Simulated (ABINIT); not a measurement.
Planning a run of ABINIT 10.8.3 on RbCl (Pm-3m). The input:

```
acell 3*1.0 Angstrom
rprim 
  3.935970510000 0.000000000000 0.000000000000
  0.000000000000 3.935970510000 0.000000000000
  0.000000000000 0.000000000000 3.935970510000
ntypat 2
znucl 37 17
natom 2
typat 1 2
xred 
  0.000000000000 0.000000000000 0.000000000000
  0.500000000000 0.500000000000 0.500000000000
pp_dirpath "pseudos"
pseudos "Rb.upf, Cl.upf"
ecut 24
ngkpt 2 2 2
nshiftk 1
shiftk 0 0 0
kptopt 1
chksymbreak 0
iscf -2
irdden 1
istwfk *1
nband 58
nbdbuf 4
tolwfr 1e-09
nstep 60
prtvol 0
wfoptalg 111
paral_kgb 1
np_spkpt 4
npband 1
npfft 1
indata_prefix "in"
outdata_prefix "out"
tmpdata_prefix "tmp"
```

```sh
OMP_NUM_THREADS=1 mpirun -n 4 abinit run.abi > log
```

**Question.** Estimate wall time and host memory on 4 MPI ranks of Arm Neoverse N1, host not shared.

It took 19 s; on shared hardware allow 9.6 s to 38 s. Peak host memory was 0.29 GiB.

[Paths, hosts, dates, memory and timing lines, banners, echoed tables and standing remarks are left out of the program output.]

[Logs are printed without paths, hosts, clocks, repeated set-up lines and the standing remarks that a program may print on its own settings, such as how far it seeks lower states.]

[Runs of the session that timed out or met a known fault of the program may be left out.]

[Hosts, paths, dates, database ids (printed as entryN), source tags and the programs' standing remarks are cut or masked in the printed files.]

[G0W0 gaps are taken among the corrected bands and points alone; a level outside them can change the order at an edge.]

[Where the unnamed code stands beside ABINIT at settings called matched, ABINIT's density can come from a denser mesh and the files from another edition; pairs whose starting gaps differed by over 0.03 eV were left out, so agreement reads better than it is.]
